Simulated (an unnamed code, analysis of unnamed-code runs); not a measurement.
## The substitutional impurity La_Li in Li2ZnCl4 (Fd-3m) at charge +2

One charge state (+2) of a substitutional impurity in Li2ZnCl4 (Fd-3m), run in a cell of 56 host atoms with 1 Li taken out and 1 La put in.

Calculated with the unnamed code; plane-wave PAW DFT, PBEsol; relaxation and single points of a defect supercell at fixed charge in a uniform background.

## Step 1: Starting point

The cell holds 56 atoms: 15 Li, 1 La, 8 Zn and 32 Cl. Its edges and angles: a = 10.232 Å, b = 10.232 Å, c = 10.232 Å, α = 90.0°, β = 90.0°, γ = 90.0°. It derives from Li2ZnCl4 (space group Fd-3m). Nearest the centre at fractional (0.625, 0.625, 0.625): La12 at 0.00 Å, Cl26 at 2.52 Å, Cl51 at 2.52 Å, Cl48 at 2.52 Å, Cl56 at 2.52 Å, Cl40 at 2.52 Å, Cl44 at 2.52 Å, Li1 at 3.62 Å. The cell carries charge +2.

Known beforehand: the electronic dielectric constant, 3.24, and the static one, 8.04, from a response run on this crystal (DFPT, PBEsol) at that run's own cell.

The cell's shortest repeat is 10.2 Å.

## Step 2: Relaxation, PBEsol

Each atom starts 0.05 Å or so off its site in a random direction: a symmetric start keeps its symmetry, and would miss off-centre moves and Jahn–Teller distortions. Forces are taken at the zone centre alone. The cell holds 2 electrons fewer than the neutral one, with a uniform background that keeps it neutral on the whole.

qp2.relax_smeared/input.yaml reads:

```yaml
crystal:
  lattice:
    - [10.23227833, 0.0, 0.0]
    - [0.0, 10.23227833, 0.0]
    - [0.0, 0.0, 10.23227833]
  atoms:
    - { symbol: Li, position: [0.375, 0.375, 0.625] }
    - { symbol: Li, position: [0.375, 0.875, 0.125] }
    - { symbol: Li, position: [0.875, 0.375, 0.125] }
    - { symbol: Li, position: [0.875, 0.875, 0.625] }
    - { symbol: Li, position: [0.375, 0.125, 0.875] }
    - { symbol: Li, position: [0.375, 0.625, 0.375] }
    - { symbol: Li, position: [0.875, 0.125, 0.375] }
    - { symbol: Li, position: [0.875, 0.625, 0.875] }
    - { symbol: Li, position: [0.125, 0.125, 0.625] }
    - { symbol: Li, position: [0.125, 0.625, 0.125] }
    - { symbol: Li, position: [0.625, 0.125, 0.125] }
    - { symbol: Li, position: [0.625, 0.625, 0.625] }
    - { symbol: Li, position: [0.125, 0.375, 0.875] }
    - { symbol: Li, position: [0.125, 0.875, 0.375] }
    - { symbol: Li, position: [0.625, 0.375, 0.375] }
    - { symbol: Li, position: [0.625, 0.875, 0.875] }
    - { symbol: Zn, position: [0.0, 0.0, 0.0] }
    - { symbol: Zn, position: [0.0, 0.5, 0.5] }
    - { symbol: Zn, position: [0.5, 0.0, 0.5] }
    - { symbol: Zn, position: [0.5, 0.5, 0.0] }
    - { symbol: Zn, position: [0.25, 0.25, 0.25] }
    - { symbol: Zn, position: [0.25, 0.75, 0.75] }
    - { symbol: Zn, position: [0.75, 0.25, 0.75] }
    - { symbol: Zn, position: [0.75, 0.75, 0.25] }
    - { symbol: Cl, position: [0.37837204, 0.12162796, 0.12162796] }
    - { symbol: Cl, position: [0.37837204, 0.62162796, 0.62162796] }
    - { symbol: Cl, position: [0.87837204, 0.12162796, 0.62162796] }
    - { symbol: Cl, position: [0.87837204, 0.62162796, 0.12162796] }
    - { symbol: Cl, position: [0.37162796, 0.37162796, 0.87162796] }
    - { symbol: Cl, position: [0.37162796, 0.87162796, 0.37162796] }
    - { symbol: Cl, position: [0.87162796, 0.37162796, 0.37162796] }
    - { symbol: Cl, position: [0.87162796, 0.87162796, 0.87162796] }
    - { symbol: Cl, position: [0.37837204, 0.37837204, 0.37837204] }
    - { symbol: Cl, position: [0.37837204, 0.87837204, 0.87837204] }
    - { symbol: Cl, position: [0.87837204, 0.37837204, 0.87837204] }
    - { symbol: Cl, position: [0.87837204, 0.87837204, 0.37837204] }
    - { symbol: Cl, position: [0.37162796, 0.12837204, 0.62837204] }
    - { symbol: Cl, position: [0.37162796, 0.62837204, 0.12837204] }
    - { symbol: Cl, position: [0.87162796, 0.12837204, 0.12837204] }
    - { symbol: Cl, position: [0.87162796, 0.62837204, 0.62837204] }
    - { symbol: Cl, position: [0.12837204, 0.37162796, 0.62837204] }
    - { symbol: Cl, position: [0.12837204, 0.87162796, 0.12837204] }
    - { symbol: Cl, position: [0.62837204, 0.37162796, 0.12837204] }
    - { symbol: Cl, position: [0.62837204, 0.87162796, 0.62837204] }
    - { symbol: Cl, position: [0.12837204, 0.12837204, 0.87162796] }
    - { symbol: Cl, position: [0.12837204, 0.62837204, 0.37162796] }
    - { symbol: Cl, position: [0.62837204, 0.12837204, 0.37162796] }
    - { symbol: Cl, position: [0.62837204, 0.62837204, 0.87162796] }
    - { symbol: Cl, position: [0.12162796, 0.37837204, 0.12162796] }
    - { symbol: Cl, position: [0.12162796, 0.87837204, 0.62162796] }
    - { symbol: Cl, position: [0.62162796, 0.37837204, 0.62162796] }
    - { symbol: Cl, position: [0.62162796, 0.87837204, 0.12162796] }
    - { symbol: Cl, position: [0.12162796, 0.12162796, 0.37837204] }
    - { symbol: Cl, position: [0.12162796, 0.62162796, 0.87837204] }
    - { symbol: Cl, position: [0.62162796, 0.12162796, 0.87837204] }
    - { symbol: Cl, position: [0.62162796, 0.62162796, 0.37837204] }
  supercell: [1, 1, 1]
  defects: [{ substitution: { at: 11, symbol: La } }]
total_charge: 2
basis:
  ecutwfc: 420
  xc_grid: 2
hamiltonian:
  xc: pbesol
  pseudopotentials: { kind: paw, paw: { folder: soft_1 }, xc_functional: pbe }
kpoints:
  mp_grid: { grid: [1, 1, 1] }
scf:
  occupations: { method: fermi_dirac, width: 0.01 }
  max_iter: 80
output:
  forces: true
  charged_corrections: { epsilon: 3.24, static_epsilon: 8.04 }
relax:
  f_tol: 0.01
  max_steps: 80
  random_displacement: { amplitude: 0.05, seed: 8429 }
checkpoint:
  write: "../qp2.relax_smeared.run"
  compress: false
  write_wavefunctions: true
  write_every: 100000
```

Command:

```console
$ dft run input.yaml --threads 4 --pin off --max-ram 7536MiB --backend cpu --events-out ev --progress --plain --runs-dir out
```

Numbers of over 12 decimals in the logs are rounded to 6 here.

Output:

```text
[... repeated set-up lines and file paths are left out, and long positions are rounded to six places ...]
Engine: dft, aarch64-unknown-linux-gnu
Pseudopotentials: kind: paw
Pseudopotential: Li, paw, valence charge 3, recommended cutoff 420 eV (normal), soft_1/Li.paw
Pseudopotential: La, paw, valence charge 11, recommended cutoff 420 eV (normal), soft_1/La.paw
Pseudopotential: Zn, paw, valence charge 12, recommended cutoff 420 eV (normal), soft_1/Zn.paw
Pseudopotential: Cl, paw, valence charge 7, recommended cutoff 420 eV (normal), soft_1/Cl.paw
Functional definition: PBEsol
  exchange = pbesol_x
  correlation = pbesol_c
Crystal: 56 atoms, lattice volume = 1071.315 Å³
Basis set: ecut = 420 eV, 20863 PW (Γ), exchange–correlation on 144×144×144 points (8 copies of the dense FFT grid, shifted against one another)
Bands: 243, of which v1, the nominal top of the filled ones, is band 187 counted from 1 (186 counted from 0)
Symmetry: 1 space group operations
k-points: 1
Non-local potential: Li, projectors of the file, l = 0: 3, l = 1: 2, l = 2: 1
Non-local potential: La, projectors of the file, l = 0: 3, l = 1: 2, l = 2: 2, l = 3: 3
Non-local potential: Zn, projectors of the file, l = 0: 2, l = 1: 2, l = 2: 3, l = 3: 1
Non-local potential: Cl, projectors of the file, l = 0: 2, l = 1: 2, l = 2: 1
PAW form: soft (Blöchl's): semilocal exchange-correlation on the pseudo side does not see the compensation charge
PAW frozen core: La, regenerated for the run's functional, and the local potential with it (the file was generated under x = pbe(κ = 0.804, μ = 0.219515), c = pbe(β = 0.066725))
PAW frozen core: Zn, regenerated for the run's functional, and the local potential with it (the file was generated under x = pbe(κ = 0.804, μ = 0.219515), c = pbe(β = 0.066725))
PAW frozen core: Cl, regenerated for the run's functional, and the local potential with it (the file was generated under x = pbe(κ = 0.804, μ = 0.219515), c = pbe(β = 0.066725))
PAW one-centre angular grid: Li, 110 points (default); XC on 64 Gauss nodes
PAW one-centre angular grid: La, 590 points (default); XC on 64 Gauss nodes
PAW one-centre angular grid: Zn, 590 points (default); XC on 64 Gauss nodes
PAW one-centre angular grid: Cl, 110 points (default); XC on 64 Gauss nodes
Initial density: superposition of atomic densities (chi_scale 0.1, normalization cell, long waves kept (reshape's long-wave potential 0.27 eV rms))
Initial wavefunctions: pseudopotential atomic-orbital guess
Functional: x = pbesol(κ = 0.804, μ = 0.123457), c = pbesol(β = 0.046)
SCF iter   1: F=—  HF=-69541.929740 eV  |F-HF|=—  |Δ(HF+E_count)|=         —  Δρ=3.21e-1  dr2=2.22e3  ethr=3.10e-3  ⟨swp⟩=8.0  Hψ=1230  notcnv=0  defer=32
preconditioner: auto → Resta (q_TF=auto, 2.289 Å⁻¹)  ε∞=3.8  [insulator: Δε(μ)=0.037 eV  Ē_g=12.472 eV  σ=0.010 eV  W_gap=0.72  n_scr=202 (ndim 8)  ℏωp=21.0 eV  f_vac=0.000  D(μ)=59.85/eV (n_scr^D=586)  ε∞_Penn≈3.8]
SCF iter   2: F=—  HF=-69553.339020 eV  |F-HF|=—  |Δ(HF+E_count)|=    1.14e1  Δρ=8.44e-2  dr2=1.28e2  ethr=3.10e-3  ⟨swp⟩=7.0  Hψ=712  notcnv=0  defer=46
SCF iter   3: F=—  HF=-69526.515456 eV  |F-HF|=—  |Δ(HF+E_count)|=    2.68e1  Δρ=6.30e-2  dr2=6.69e1  ethr=3.10e-3  ⟨swp⟩=3.0  Hψ=471  notcnv=0  defer=48
SCF iter   4: F=—  HF=-69502.196463 eV  |F-HF|=—  |Δ(HF+E_count)|=    2.43e1  Δρ=3.45e-2  dr2=1.80e1  ethr=3.10e-3  ⟨swp⟩=4.0  Hψ=644  notcnv=0  defer=48
SCF iter   5: F=—  HF=-69499.633683 eV  |F-HF|=—  |Δ(HF+E_count)|=    2.56e0  Δρ=2.50e-2  dr2=1.27e1  ethr=3.10e-3  ⟨swp⟩=2.0  Hψ=424  notcnv=0  defer=48
SCF iter   6: F=—  HF=-69496.920418 eV  |F-HF|=—  |Δ(HF+E_count)|=    2.71e0  Δρ=1.76e-2  dr2=6.82e0  ethr=3.10e-3  ⟨swp⟩=4.0  Hψ=465  notcnv=0  defer=48
SCF iter   7: F=—  HF=-69494.887428 eV  |F-HF|=—  |Δ(HF+E_count)|=    2.03e0  Δρ=1.02e-2  dr2=2.36e0  ethr=1.82e-3  ⟨swp⟩=6.0  Hψ=393  notcnv=0  defer=48
SCF iter   8: F=—  HF=-69493.951957 eV  |F-HF|=—  |Δ(HF+E_count)|=   9.35e-1  Δρ=1.19e-3  dr2=2.28e-2  ethr=6.32e-4  ⟨swp⟩=5.0  Hψ=473  notcnv=0  defer=50
SCF iter   9: F=—  HF=-69494.065283 eV  |F-HF|=—  |Δ(HF+E_count)|=   1.13e-1  Δρ=4.30e-3  dr2=3.55e-1  ethr=6.10e-6  ⟨swp⟩=8.0  Hψ=862  notcnv=0  defer=48
SCF iter  10: F=—  HF=-69493.949424 eV  |F-HF|=—  |Δ(HF+E_count)|=   1.16e-1  Δρ=9.51e-4  dr2=1.21e-2  ethr=6.10e-6  ⟨swp⟩=7.0  Hψ=852  notcnv=0  defer=50
SCF iter  11: F=—  HF=-69493.945092 eV  |F-HF|=—  |Δ(HF+E_count)|=   4.33e-3  Δρ=2.15e-4  dr2=7.29e-4  ethr=3.24e-6  ⟨swp⟩=6.0  Hψ=388  notcnv=0  defer=50
SCF iter  12: F=—  HF=-69493.946944 eV  |F-HF|=—  |Δ(HF+E_count)|=   1.85e-3  Δρ=9.25e-5  dr2=1.97e-4  ethr=1.95e-7  ⟨swp⟩=4.0  Hψ=427  notcnv=0  defer=50
SCF iter  13: F=—  HF=-69493.946891 eV  |F-HF|=—  |Δ(HF+E_count)|=   5.28e-5  Δρ=2.77e-5  dr2=1.17e-5  ethr=5.26e-8  ⟨swp⟩=4.0  Hψ=377  notcnv=0  defer=50
SCF iter  14: F=-69493.946887 eV  HF=-69493.946890 eV  |F-HF|=2.39e-6  |Δ(HF+E_count)|=   1.63e-6  Δρ=1.51e-5  dr2=2.38e-6  ethr=6.68e-10  ⟨swp⟩=5.0  Hψ=876  notcnv=0
SCF 1 converged in 14 iterations: F = -69493.946887 eV  dr2 = 2.38e-6
  greatest PAW one-centre occupation: 1.000 electrons in one spin orbital (limit 2), on the Li atom at site 10 (counted from 0), in its partial waves of l = 0
relax step   1: F+E_penalty+E_count = -69493.94688716 eV  Δ(F+E_penalty+E_count) = +0.000e0 eV  max|allowed force component| = 2.414e0 eV/Å  Δτ_max = 0.0000 Å  (14 SCF iters, dr2 threshold 2.50e-6 eV, accepted)
[... the SCF cycles and remarks between the steps are left out from here to the last step ...]
relax step   2: F+E_penalty+E_count = -69495.87840757 eV  Δ(F+E_penalty+E_count) = -1.932e0 eV  max|allowed force component| = 6.756e-1 eV/Å  Δτ_max = 0.1949 Å  (6 SCF iters, dr2 threshold 1.00e-4 eV, accepted)
relax step   3: F+E_penalty+E_count = -69496.28342585 eV  Δ(F+E_penalty+E_count) = -4.050e-1 eV  max|allowed force component| = 2.686e-1 eV/Å  Δτ_max = 0.2000 Å  (7 SCF iters, dr2 threshold 2.85e-5 eV, accepted)
relax step   4: F+E_penalty+E_count = -69496.45644396 eV  Δ(F+E_penalty+E_count) = -1.730e-1 eV  max|allowed force component| = 1.908e-1 eV/Å  Δτ_max = 0.0938 Å  (7 SCF iters, dr2 threshold 5.65e-6 eV, accepted)
relax step   5: F+E_penalty+E_count = -69496.47155839 eV  Δ(F+E_penalty+E_count) = -1.511e-2 eV  max|allowed force component| = 3.996e-2 eV/Å  Δτ_max = 0.0703 Å  (6 SCF iters, dr2 threshold 5.75e-6 eV, accepted)
SCF iter   1: F=—  HF=-69496.474479 eV  |F-HF|=—  |Δ(HF+E_count)|=         —  Δρ=1.05e-3  dr2=8.36e-3  ethr=2.42e-5  ⟨swp⟩=6.0  Hψ=682  notcnv=0  defer=44
SCF iter   2: F=—  HF=-69496.472142 eV  |F-HF|=—  |Δ(HF+E_count)|=   2.34e-3  Δρ=5.37e-4  dr2=1.89e-3  ethr=2.24e-6  ⟨swp⟩=2.0  Hψ=385  notcnv=0  defer=44
SCF iter   3: F=—  HF=-69496.471609 eV  |F-HF|=—  |Δ(HF+E_count)|=   5.34e-4  Δρ=5.71e-5  dr2=3.68e-5  ethr=5.05e-7  ⟨swp⟩=2.0  Hψ=382  notcnv=0  defer=44
SCF iter   4: F=—  HF=-69496.473021 eV  |F-HF|=—  |Δ(HF+E_count)|=   1.41e-3  Δρ=2.21e-5  dr2=6.15e-6  ethr=9.85e-9  ⟨swp⟩=2.0  Hψ=386  notcnv=0  defer=44
SCF iter   5: F=—  HF=-69496.473021 eV  |F-HF|=—  |Δ(HF+E_count)|=   4.35e-8  Δρ=1.65e-5  dr2=1.82e-6  ethr=1.64e-9  ⟨swp⟩=2.0  Hψ=371  notcnv=0  defer=44
SCF iter   6: F=—  HF=-69496.473020 eV  |F-HF|=—  |Δ(HF+E_count)|=   6.46e-7  Δρ=6.08e-6  dr2=3.38e-7  ethr=4.86e-10  ⟨swp⟩=2.0  Hψ=335  notcnv=0  defer=44
SCF iter   7: F=-69496.473020 eV  HF=-69496.473020 eV  |F-HF|=3.42e-9  |Δ(HF+E_count)|=   2.99e-8  Δρ=1.62e-6  dr2=3.84e-8  ethr=2.67e-11  ⟨swp⟩=4.0  Hψ=757  notcnv=0
SCF 6 converged in 7 iterations: F = -69496.473020 eV  dr2 = 3.84e-8
relax step   6: F+E_penalty+E_count = -69496.47302014 eV  Δ(F+E_penalty+E_count) = -1.462e-3 eV  max|allowed force component| = 2.333e-3 eV/Å  Δτ_max = 0.0179 Å  (7 SCF iters, accepted)
NSCF: frozen V_eff on 1 k-points
the band table was solved once a step of the walk had ended and its energy, with any forces and stress, was formed, with the checks that follow a solve (1231 applications of the Hamiltonian). They found nothing against the state; [...]
SCF converged after 7 iterations
Free energy (F): -69496.473020 eV
Harris-Foulkes:  -69496.473020 eV  (|F-HF|=3.42e-9)
Internal energy: -69496.473020 eV  (E = F + TS)
E sigma→0 (E₀):  -69496.473020 eV
Fermi energy:    4.549886 eV
--- Per-component energies (eV) ---
  E_band       = -2004.551647
  E_kinetic    = 6486.102687
  E_local      = -28091.095536  (includes V_loc(G=0)·N_el)
  E_nonlocal   = 7399.224794
  E_hartree    = 10215.550545
  E_xc         = -4288.619578
  E_vxc        = -4425.672479  (∫ρ·V_xc dr)
  E_paw        = -41096.421069  (= ΣΔE_a)
  E_vpaw       = -3804.217196  (= ΣTr[D̂ρ^β])
  E_aug_tail   = 0.005315  (compensation charges beyond the density's cutoff)
  E_ewald      = -20130.277891
  E_core_change = 9.057713  (= ΣΔE_core)
  E_smearing   = -0.000000  (= −TS)
  E_closure    = -0.000000  (closes the sum)
  E_deformation_potential = 22.507648  (in the stress; not in F)
  Σ components = -69496.473020   (vs F -69496.473020, Δ=0.00e0)
--- Forces (eV/Å), atoms counted from 1 ---
  atom   1  Li     0.00207917     0.00190635     0.00210699
  atom   2  Li     0.00019567    -0.00067410    -0.00011615
  [... 3 atoms left out ...]
  atom   6  Li     0.00162342     0.00095597     0.00114997
  [... 5 atoms left out ...]
  atom  12  La     0.00070553     0.00091114    -0.00080036
  [... 2 atoms left out ...]
  atom  15  Li     0.00119413     0.00176325     0.00145887
  [... 10 atoms left out ...]
  atom  26  Cl     0.00012995     0.00141762     0.00141925
  [... 13 atoms left out ...]
  atom  40  Cl     0.00102179    -0.00165969    -0.00156059
  [... 3 atoms left out ...]
  atom  44  Cl    -0.00193572     0.00143726    -0.00107773
  [... 3 atoms left out ...]
  atom  48  Cl    -0.00149138    -0.00176638    -0.00069494
  [... 2 atoms left out ...]
  atom  51  Cl     0.00150442     0.00028052     0.00166173
  [... 4 atoms left out ...]
  atom  56  Cl     0.00133339     0.00138961    -0.00099920
  max |Σ_I F_I| component: 3.63e-5 eV/Å
--- Charged-cell corrections in eV (Makov–Payne, q = +2.000 e, ε = 8.040) ---
  F (periodic)     = -69496.473020  (uncorrected; the corrections below are reported, never added to it)
  E_corr1          = +0.993249  (monopole, q²α_M/2εL)
  F Makov-Payne    = -69495.479771  (F + E_corr1; no measured alignment; for a localised charge, not one spread in a band: unchecked)
  no potential alignment in this run, which stands beside a crystal: run the host's input off dft write-host-input, and read the two finished runs by dft place-levels (neither reads a slab, a wire or a sheet, whose cell leaves a vacuum)
--- Band table (eV) ---
  k-point 0: bands = ["-40.2220", "-40.2213", "-40.2207", "-40.2199", [... 235 left out ...] "11.8273", "12.0927", "12.0940", "12.0966"]
--- Relaxed structure (6 steps of the walk, 6 accepted, 0 SCFs on fresh bases) ---
  F+E_penalty+E_count = -69496.47302014 eV   max|allowed force component| = 2.333e-3 eV/Å
  atoms:
    - { symbol: Li, position: [0.358947, 0.358981, 0.615425] }
    - { symbol: Li, position: [0.370389, 0.878691, 0.124509] }
    [... 3 atoms left out ...]
    - { symbol: Li, position: [0.359159, 0.615802, 0.359303] }
    [... 5 atoms left out ...]
    - { symbol: La, position: [0.624268, 0.624172, 0.625005] }
    [... 2 atoms left out ...]
    - { symbol: Li, position: [0.615690, 0.359144, 0.359253] }
    [... 10 atoms left out ...]
    - { symbol: Cl, position: [0.355937, 0.619080, 0.619049] }
    [... 13 atoms left out ...]
    - { symbol: Cl, position: [0.892668, 0.629936, 0.629906] }
    [... 3 atoms left out ...]
    - { symbol: Cl, position: [0.629903, 0.892594, 0.629870] }
    [... 3 atoms left out ...]
    - { symbol: Cl, position: [0.629947, 0.630015, 0.893285] }
    [... 2 atoms left out ...]
    - { symbol: Cl, position: [0.619026, 0.355868, 0.619032] }
    [... 4 atoms left out ...]
    - { symbol: Cl, position: [0.619106, 0.619145, 0.356547] }
```

Wall time 44 s (4 threads of Arm Neoverse V1, shared host); peak memory 1.2 GiB.

The steps of the relaxation:

```
step  energy less that of the first step (eV)  largest force component (eV/Å)
   1                                   0.0000                          2.4135
   2                                  -1.9315                          0.6756
   3                                  -2.3365                          0.2686
   4                                  -2.5096                          0.1908
   5                                  -2.5247                          0.0400
   6                                  -2.5261                          0.0023
```

The atoms that moved most (Å, from the sites as typed, ahead of the random displacement, the mean shift of all atoms taken out):

```
atom      dx      dy      dz  length
 Li1  -0.159  -0.159  -0.093   0.243
 Li8   0.158   0.092   0.158   0.242
Li16   0.091   0.157   0.158   0.241
Li15  -0.090  -0.157  -0.156   0.239
 Li6  -0.157  -0.089  -0.156   0.238
 Li4   0.156   0.156   0.088   0.237
Cl48   0.022   0.022   0.226   0.228
Cl51  -0.021  -0.225  -0.022   0.227
```

The largest force component ends at 0.0023 eV/Å, within the tolerance of 0.01 eV/Å. The energy fell by 2.53 eV, counted from the randomly displaced start.

Neighbours of La12 at the end:

```
atom  distance (Å)
Cl48         2.746
Cl51         2.747
Cl26         2.747
Cl40         2.747
Cl44         2.748
Cl56         2.748
 Li1         3.840
 Li8         3.841
Li16         3.841
Li15         3.841
 Li6         3.842
 Li4         3.842
```

(Continued in part 2 of 2.)

[Logs are printed without paths, hosts, clocks, repeated set-up lines and the standing remarks that a program may print on its own settings, such as how far it seeks lower states.]

[Hosts, paths, dates, database ids (printed as entryN), source tags and the programs' standing remarks are cut or masked in the printed files.]

[A defect's name tells the site on which it was built; relaxed atoms can leave that site.]

[For some hosts the program warned that the k-mesh of the response run may be too coarse for force constants and the static dielectric constant; such warnings are not shown here.]
